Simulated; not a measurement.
## H_i (antibonding, by C) in CaC2 (C2/m), charge +1

How does the lattice of CaC2 (C2/m) respond to H_i (antibonding, by C) at charge +1, and which states lie at the filling edge? The model is a cell of 144 host atoms with 1 H put in.

Program: an electronic-structure code. Level of theory: plane-wave PAW DFT, PBEsol; relaxation and single points of a defect supercell at fixed charge in a uniform background. Results are calculated unless marked as measured.

### Step 1. Starting point

The cell holds 145 atoms: 48 Ca, 96 C and 1 H. Cell: a = 15.111 Å, b = 12.025 Å, c = 14.690 Å, α = 104.8°, β = 90.0°, γ = 118.1°. It derives from CaC2 (space group C2/m). Nearest the centre at fractional (0.592, 0.578, 0.580): H145 at 0.00 Å, C96 at 1.08 Å, Ca91 at 1.49 Å, C101 at 2.34 Å, C57 at 2.71 Å, C93 at 2.71 Å, Ca139 at 2.94 Å, Ca103 at 2.94 Å. The cell carries charge +1.

Known beforehand: the electronic dielectric constant, principal values (3.70, 4.21, 4.34), and the static one, principal values (8.41, 9.15, 10.14), from a response run on this crystal (DFPT, PBEsol) at that run's own cell.

The cell's shortest repeat is 12.0 Å.

### Step 2. Geometry, PBEsol

Each atom starts 0.03 Å or so off its site in a random direction. Forces are taken at the zone centre alone. The cell holds 1 electron fewer than the neutral one, with a uniform background that keeps it neutral on the whole.

File qp1.relax_smeared/input.yaml:

```yaml
crystal:
  lattice:
    - [0.0, -3.77765578, 0.0]
    - [-3.53540421, 1.88882789, -0.00153113]
    - [2.13491246, 0.0, -7.02812806]
  atoms:
    - { symbol: Ca, position: [0.20071245, 0.4014249, 0.24661794] }
    - { symbol: Ca, position: [0.79928755, 0.5985751, 0.75338206] }
    - { symbol: C, position: [0.91974498, 0.83948996, 0.43461623] }
    - { symbol: C, position: [0.08025502, 0.16051004, 0.56538377] }
    - { symbol: C, position: [0.54912498, 0.09824996, 0.94101729] }
    - { symbol: C, position: [0.45087502, 0.90175004, 0.05898271] }
  supercell: [4, 3, 2]
  defects:
    - { interstitial: { symbol: H, position: [0.591825, 0.5782, 0.580281] } }
total_charge: 1
basis:
  ecutwfc: 420
  xc_grid: 2
hamiltonian:
  xc: pbesol
kpoints:
  mp_grid: { grid: [1, 1, 1] }
scf:
  occupations: { method: fermi_dirac, width: 0.01 }
  max_iter: 100
output:
  forces: true
  charged_corrections:
    epsilon: [[4.32, 0.0, -0.05], [0.0, 3.7, 0.0], [-0.05, 0.0, 4.23]]
    static_epsilon: [[8.89, 0.0, 0.78], [0.0, 9.15, 0.0], [0.78, 0.0, 9.66]]
relax:
  f_tol: 0.01
  max_steps: 80
  random_displacement: { amplitude: 0.03, seed: 7 }
checkpoint:
  write: "../qp1.relax_smeared.run"
  compress: false
  write_wavefunctions: true
  write_every: 100000
```

Started as:

```bash
> dft run input.yaml --threads 4 --pin off --max-ram 7536MiB --backend cpu --events-out ev --progress --plain --runs-dir out
```

Numbers of over 12 decimals in the logs are rounded to 6 here.

What it wrote:

```text
[... repeated set-up lines and file paths are left out, and long positions are rounded to six places ...]
Engine: dft, x86_64-unknown-linux-gnu
Pseudopotentials: kind: paw
Pseudopotential: Ca, paw, valence charge 10, recommended cutoff 420 eV (normal), Ca.paw
Pseudopotential: C, paw, valence charge 4, recommended cutoff 420 eV (normal), C.paw
Pseudopotential: H, paw, valence charge 1, recommended cutoff 420 eV (normal), H.paw
Functional definition: PBEsol
  exchange = pbesol_x
  correlation = pbesol_c
Crystal: 145 atoms, lattice volume = 2253.043 Å³
Basis set: ecut = 420 eV, 44029 PW (Γ), exchange–correlation on 216×162×200 points (8 copies of the dense FFT grid, shifted against one another)
Bands: 577, of which v1, the nominal top of the filled ones, is band 432 counted from 1 (431 counted from 0)
Symmetry: 1 space group operations
k-points: 1
Non-local potential: Ca, projectors of the file, l = 0: 3, l = 1: 2, l = 2: 2
Non-local potential: C, projectors of the file, l = 0: 2, l = 1: 2, l = 2: 1
Non-local potential: H, projectors of the file, l = 0: 2, l = 1: 1
PAW form: soft (Blöchl's): semilocal exchange-correlation on the pseudo side does not see the compensation charge
PAW frozen core: Ca, regenerated for the run's functional, and the local potential with it (the file was generated under x = pbe(κ = 0.804, μ = 0.219515), c = pbe(β = 0.066725))
PAW frozen core: C, regenerated for the run's functional, and the local potential with it (the file was generated under x = pbe(κ = 0.804, μ = 0.219515), c = pbe(β = 0.066725))
PAW one-centre angular grid: Ca, 110 points (default); XC on 64 Gauss nodes
PAW one-centre angular grid: C, 110 points (default); XC on 64 Gauss nodes
PAW one-centre angular grid: H, 110 points (default); XC on 64 Gauss nodes
Initial density: superposition of atomic densities (neutral atoms scaled as one to the charged cell's electrons: chi_scale 0, normalization atom), corrected by the library's trained network
Initial wavefunctions: pseudopotential atomic-orbital guess
Functional: x = pbesol(κ = 0.804, μ = 0.123457), c = pbesol(β = 0.046)
SCF iter   1: F=—  HF=-109789.878399 eV  |F-HF|=—  |Δ(HF+E_count)|=         —  Δρ=6.48e-3  dr2=1.86e0  ethr=1.77e-3  ⟨swp⟩=6.0  Hψ=2315  notcnv=0  defer=73
preconditioner: auto → Resta (q_TF=auto, 2.325 Å⁻¹)  ε∞=3.2  [insulator: Δε(μ)=1.943 eV  Ē_g=14.770 eV  σ=0.010 eV  W_gap=1.00  n_scr=482 (ndim 8)  ℏωp=21.7 eV  f_vac=0.000  D(μ)=0.00/eV (n_scr^D=0)  ε∞_Penn≈3.2]
SCF iter   2: F=—  HF=-109789.426251 eV  |F-HF|=—  |Δ(HF+E_count)|=   4.52e-1  Δρ=2.59e-3  dr2=2.70e-1  ethr=2.16e-4  ⟨swp⟩=3.0  Hψ=916  notcnv=0  defer=136
SCF iter   3: F=—  HF=-109789.370551 eV  |F-HF|=—  |Δ(HF+E_count)|=   5.57e-2  Δρ=9.81e-4  dr2=3.59e-2  ethr=3.13e-5  ⟨swp⟩=3.0  Hψ=891  notcnv=0  defer=136
SCF iter   4: F=—  HF=-109789.367895 eV  |F-HF|=—  |Δ(HF+E_count)|=   2.66e-3  Δρ=5.77e-4  dr2=1.37e-2  ethr=4.15e-6  ⟨swp⟩=3.0  Hψ=842  notcnv=0  defer=136
SCF iter   5: F=—  HF=-109789.366259 eV  |F-HF|=—  |Δ(HF+E_count)|=   1.64e-3  Δρ=1.61e-4  dr2=5.45e-4  ethr=1.59e-6  ⟨swp⟩=2.0  Hψ=678  notcnv=0  defer=136
SCF iter   6: F=—  HF=-109789.366317 eV  |F-HF|=—  |Δ(HF+E_count)|=   5.72e-5  Δρ=7.78e-5  dr2=2.31e-4  ethr=6.31e-8  ⟨swp⟩=2.0  Hψ=961  notcnv=0  defer=136
SCF iter   7: F=—  HF=-109789.366297 eV  |F-HF|=—  |Δ(HF+E_count)|=   1.98e-5  Δρ=2.29e-5  dr2=1.50e-5  ethr=2.67e-8  ⟨swp⟩=2.0  Hψ=681  notcnv=0  defer=136
SCF iter   8: F=-109789.366300 eV  HF=-109789.366300 eV  |F-HF|=2.60e-7  |Δ(HF+E_count)|=   2.92e-6  Δρ=7.53e-6  dr2=1.44e-6  ethr=2.89e-10  ⟨swp⟩=4.0  Hψ=1636  notcnv=0
SCF 1 converged in 8 iterations: F = -109789.366300 eV  dr2 = 1.44e-6
  greatest PAW one-centre occupation: 0.996 electrons in one spin orbital (limit 2), on the Ca atom at site 31 (counted from 0), in its partial waves of l = 0
relax step   1: F+E_penalty+E_count = -109789.36630003 eV  Δ(F+E_penalty+E_count) = +0.000e0 eV  max|allowed force component| = 7.314e0 eV/Å  Δτ_max = 0.0000 Å  (8 SCF iters, dr2 threshold 2.50e-6 eV, accepted)
[... the SCF cycles and remarks between the steps are left out from here to the last step ...]
relax step   2: F+E_penalty+E_count = -109792.05666630 eV  Δ(F+E_penalty+E_count) = -2.690e0 eV  max|allowed force component| = 3.009e0 eV/Å  Δτ_max = 0.1907 Å  (6 SCF iters, dr2 threshold 1.00e-4 eV, accepted)
relax step   3: F+E_penalty+E_count = -109792.71968361 eV  Δ(F+E_penalty+E_count) = -6.630e-1 eV  max|allowed force component| = 8.039e-1 eV/Å  Δτ_max = 0.1910 Å  (6 SCF iters, dr2 threshold 1.00e-4 eV, accepted)
relax step   4: F+E_penalty+E_count = -109792.85885129 eV  Δ(F+E_penalty+E_count) = -1.392e-1 eV  max|allowed force component| = 6.126e-1 eV/Å  Δτ_max = 0.2000 Å  (6 SCF iters, dr2 threshold 4.61e-5 eV, accepted)
relax step   5: F+E_penalty+E_count = -109792.98375274 eV  Δ(F+E_penalty+E_count) = -1.249e-1 eV  max|allowed force component| = 5.645e-1 eV/Å  Δτ_max = 0.1952 Å  (6 SCF iters, dr2 threshold 2.68e-5 eV, accepted)
relax step   6: F+E_penalty+E_count = -109793.06335030 eV  Δ(F+E_penalty+E_count) = -7.960e-2 eV  max|allowed force component| = 3.602e-1 eV/Å  Δτ_max = 0.2000 Å  (5 SCF iters, dr2 threshold 1.00e-4 eV, accepted)
relax step   7: F+E_penalty+E_count = -109793.10612287 eV  Δ(F+E_penalty+E_count) = -4.277e-2 eV  max|allowed force component| = 3.030e-1 eV/Å  Δτ_max = 0.2000 Å  (6 SCF iters, dr2 threshold 5.28e-5 eV, accepted)
relax step   8: F+E_penalty+E_count = -109793.11384962 eV  Δ(F+E_penalty+E_count) = -7.727e-3 eV  max|allowed force component| = 2.500e-1 eV/Å  Δτ_max = 0.0638 Å  (5 SCF iters, dr2 threshold 3.74e-5 eV, accepted)
relax step   9: F+E_penalty+E_count = -109793.11698864 eV  Δ(F+E_penalty+E_count) = -3.139e-3 eV  max|allowed force component| = 3.343e-2 eV/Å  Δτ_max = 0.0404 Å  (5 SCF iters, dr2 threshold 4.26e-5 eV, accepted)
relax step  10: F+E_penalty+E_count = -109793.11699644 eV  Δ(F+E_penalty+E_count) = -7.799e-6 eV  max|allowed force component| = 3.346e-2 eV/Å  Δτ_max = 0.0000 Å  (5 SCF iters, accepted)
relax step  11: F+E_penalty+E_count = -109793.11732642 eV  Δ(F+E_penalty+E_count) = -3.300e-4 eV  max|allowed force component| = 5.576e-2 eV/Å  Δτ_max = 0.0064 Å  (7 SCF iters, accepted)
relax step  12: F+E_penalty+E_count = -109793.11762134 eV  Δ(F+E_penalty+E_count) = -2.949e-4 eV  max|allowed force component| = 1.479e-2 eV/Å  Δτ_max = 0.0096 Å  (4 SCF iters, dr2 threshold 3.11e-6 eV, accepted)
relax step  13: F+E_penalty+E_count = -109793.11761065 eV  Δ(F+E_penalty+E_count) = +1.069e-5 eV  max|allowed force component| = 3.042e-2 eV/Å  Δτ_max = 0.0115 Å  (6 SCF iters, rejected (line search))
relax step  14: F+E_penalty+E_count = -109793.11762162 eV  Δ(F+E_penalty+E_count) = -2.794e-7 eV  max|allowed force component| = 1.511e-2 eV/Å  Δτ_max = 0.0000 Å  (6 SCF iters, accepted)
relax step  15: F+E_penalty+E_count = -109793.11760710 eV  Δ(F+E_penalty+E_count) = +1.451e-5 eV  max|allowed force component| = 3.111e-2 eV/Å  Δτ_max = 0.0114 Å  (6 SCF iters, rejected (line search))
SCF iter   1: F=—  HF=-109793.117781 eV  |F-HF|=—  |Δ(HF+E_count)|=         —  Δρ=8.83e-5  dr2=8.30e-5  ethr=7.79e-8  ⟨swp⟩=5.0  Hψ=1534  notcnv=0  defer=136
SCF iter   2: F=—  HF=-109793.117704 eV  |F-HF|=—  |Δ(HF+E_count)|=   7.63e-5  Δρ=4.32e-5  dr2=1.74e-5  ethr=9.61e-9  ⟨swp⟩=2.0  Hψ=902  notcnv=0  defer=136
SCF iter   3: F=—  HF=-109793.117703 eV  |F-HF|=—  |Δ(HF+E_count)|=   7.52e-7  Δρ=1.27e-5  dr2=4.75e-6  ethr=2.01e-9  ⟨swp⟩=2.0  Hψ=825  notcnv=0  defer=136
SCF iter   4: F=—  HF=-109793.117703 eV  |F-HF|=—  |Δ(HF+E_count)|=   7.14e-7  Δρ=3.31e-6  dr2=2.15e-7  ethr=5.49e-10  ⟨swp⟩=2.0  Hψ=681  notcnv=0  defer=136
SCF iter   5: F=-109793.117703 eV  HF=-109793.117703 eV  |F-HF|=1.76e-8  |Δ(HF+E_count)|=   2.94e-8  Δρ=1.07e-6  dr2=3.80e-8  ethr=1.16e-11  ⟨swp⟩=4.0  Hψ=1592  notcnv=0
SCF 16 converged in 5 iterations: F = -109793.117703 eV  dr2 = 3.80e-8
relax step  16: F+E_penalty+E_count = -109793.11770275 eV  Δ(F+E_penalty+E_count) = -8.113e-5 eV  max|allowed force component| = 4.627e-3 eV/Å  Δτ_max = 0.0056 Å  (5 SCF iters, accepted)
NSCF: frozen V_eff on 1 k-points
the band table was solved once a step of the walk had ended and its energy, with any forces and stress, was formed, with the checks that follow a solve (2275 applications of the Hamiltonian). They found nothing against the state; [...]
SCF converged after 5 iterations
Free energy (F): -109793.117703 eV
Harris-Foulkes:  -109793.117703 eV  (|F-HF|=1.76e-8)
Internal energy: -109793.117703 eV  (E = F + TS)
E sigma→0 (E₀):  -109793.117703 eV
Fermi energy:    5.532422 eV
--- Per-component energies (eV) ---
  E_band       = -7116.714664
  E_kinetic    = 21640.297561
  E_local      = -45727.848311  (includes V_loc(G=0)·N_el)
  E_nonlocal   = 5800.951132
  E_hartree    = 14321.686539
  E_xc         = -11019.210933
  E_vxc        = -13759.612953  (∫ρ·V_xc dr)
  E_paw        = -49282.771196  (= ΣΔE_a)
  E_vpaw       = -3713.873875  (= ΣTr[D̂ρ^β])
  E_aug_tail   = -0.000814  (compensation charges beyond the density's cutoff)
  E_ewald      = -45533.949456
  E_core_change = 7.727776  (= ΣΔE_core)
  E_smearing   = -0.000000  (= −TS)
  E_closure    = 0.000000  (closes the sum)
  E_deformation_potential = 14.457908  (in the stress; not in F)
  Σ components = -109793.117703   (vs F -109793.117703, Δ=0.00e0)
--- Forces (eV/Å), atoms counted from 1 ---
  atom   1  Ca    -0.00026339    -0.00004729    -0.00028758
  atom   2  Ca    -0.00051263    -0.00018844     0.00003282
  [... 50 atoms left out ...]
  atom  53  C      0.00020015     0.00029184     0.00014359
  [... 3 atoms left out ...]
  atom  57  C     -0.00022039    -0.00042123     0.00019147
  [... 31 atoms left out ...]
  atom  89  C      0.00022049    -0.00053687     0.00020907
  [... 1 atom left out ...]
  atom  91  Ca     0.00132014     0.00055254    -0.00097416
  [... 1 atom left out ...]
  atom  93  C      0.00019477    -0.00076001    -0.00035890
  [... 2 atoms left out ...]
  atom  96  C     -0.00161447    -0.00239567    -0.00321099
  [... 4 atoms left out ...]
  atom 101  C      0.00217831     0.00074860    -0.00049374
  [... 1 atom left out ...]
  atom 103  Ca    -0.00022390     0.00021206     0.00038707
  [... 35 atoms left out ...]
  atom 139  Ca     0.00017522    -0.00066824    -0.00095725
  [... 5 atoms left out ...]
  atom 145  H     -0.00031163     0.00080051     0.00462682
  max |Σ_I F_I| component: 1.31e-4 eV/Å
--- Charged-cell corrections in eV (Makov–Payne, q = +1.000 e, ε = [[8.890, 0.000, 0.780], [0.000, 9.150, 0.000], [0.780, 0.000, 9.660]]) ---
  F (periodic)     = -109793.117703  (uncorrected; the corrections below are reported, never added to it)
  E_corr1          = +0.169697  (monopole, q²α_M/2ε̄L, of the cell on which ε is isotropic)
  F Makov-Payne    = -109792.948006  (F + E_corr1; no measured alignment; for a localised charge, not one spread in a band: unchecked)
  no potential alignment in this run, which stands beside a crystal: run the host's input off dft write-host-input, and read the two finished runs by dft place-levels (neither reads a slab, a wire or a sheet, whose cell leaves a vacuum)
--- Band table (eV) ---
  k-point 0: bands = ["-33.8758", "-33.8424", "-33.7534", "-33.7439", [... 569 left out ...] "11.4174", "11.4259", "11.4341", "11.4545"]
--- Relaxed structure (16 steps of the walk, 14 accepted, 0 SCFs on fresh bases) ---
  F+E_penalty+E_count = -109793.11770275 eV   max|allowed force component| = 4.627e-3 eV/Å
  atoms:
    - { symbol: Ca, position: [0.048572, 0.132723, 0.122609] }
    - { symbol: Ca, position: [0.196977, 0.197970, 0.375912] }
    [... 50 atoms left out ...]
    - { symbol: C, position: [0.387619, 0.367323, 0.471747] }
    [... 3 atoms left out ...]
    - { symbol: C, position: [0.486707, 0.609869, 0.713008] }
    [... 31 atoms left out ...]
    - { symbol: C, position: [0.636096, 0.370260, 0.473132] }
    [... 1 atom left out ...]
    - { symbol: Ca, position: [0.533572, 0.437825, 0.626607] }
    [... 1 atom left out ...]
    - { symbol: C, position: [0.713897, 0.612577, 0.712228] }
    [... 2 atoms left out ...]
    - { symbol: C, position: [0.635099, 0.644118, 0.535320] }
    [... 4 atoms left out ...]
    - { symbol: C, position: [0.631524, 0.695563, 0.472960] }
    [... 1 atom left out ...]
    - { symbol: Ca, position: [0.549356, 0.805085, 0.624867] }
    [... 35 atoms left out ...]
    - { symbol: Ca, position: [0.821726, 0.823716, 0.633539] }
    [... 5 atoms left out ...]
    - { symbol: H, position: [0.658490, 0.619705, 0.596235] }
```

The job ended after 4 min (4 threads of Intel Xeon Platinum 8559C (Emerald Rapids), shared host; peak memory 3.8 GiB; 15 min of CPU time).

The steps of the relaxation:

```
step  energy less that of the first step (eV)  largest force component (eV/Å)
   1                                   0.0000                          7.3137
   2                                  -2.6904                          3.0088
   3                                  -3.3534                          0.8039
   4                                  -3.4926                          0.6126
   5                                  -3.6175                          0.5645
   6                                  -3.6971                          0.3602
   7                                  -3.7398                          0.3030
   8                                  -3.7476                          0.2500
   9                                  -3.7507                          0.0334
  10                                  -3.7507                          0.0335
  11                                  -3.7510                          0.0558
  12                                  -3.7513                          0.0148
  13                                  -3.7513                          0.0304
  14                                  -3.7513                          0.0151
  15                                  -3.7513                          0.0311
  16                                  -3.7514                          0.0046
```

Relaxation steps 13, 15 were tried and not accepted.

The atoms that moved most (Å, from the sites as typed, ahead of the random displacement):

```
 atom      dx      dy      dz  length
 H145  -0.373  -0.773  -0.225   0.887
 Ca91   0.324   0.084  -0.047   0.338
Ca139  -0.204  -0.194  -0.145   0.316
  C96  -0.084  -0.281  -0.083   0.305
  C93  -0.016   0.239   0.071   0.249
 C141  -0.059  -0.214  -0.041   0.226
 C142   0.022  -0.097   0.096   0.138
  C57   0.016  -0.121   0.060   0.136
```

The largest force component ends at 0.0046 eV/Å, within the tolerance of 0.01 eV/Å. The energy fell by 3.75 eV, counted from the randomly displaced start.

Neighbours of H145 at the end:

```
 atom  distance (Å)
  C96         1.115
  C93         1.938
 Ca91         2.270
 C101         2.340
Ca139         2.452
 C142         2.812
  C89         2.941
  C57         3.084
 C132         3.126
```

[end of part 1 of 2]

[Logs are printed without paths, hosts, clocks, repeated set-up lines and the standing remarks that a program may print on its own settings, such as how far it seeks lower states.]

[Hosts, paths, dates, database ids (printed as entryN), source tags and the programs' standing remarks are cut or masked in the printed files.]

[A defect's name tells the site on which it was built; relaxed atoms can leave that site.]

[For some hosts the program warned that the k-mesh of the response run may be too coarse for force constants and the static dielectric constant; such warnings are not shown here.]
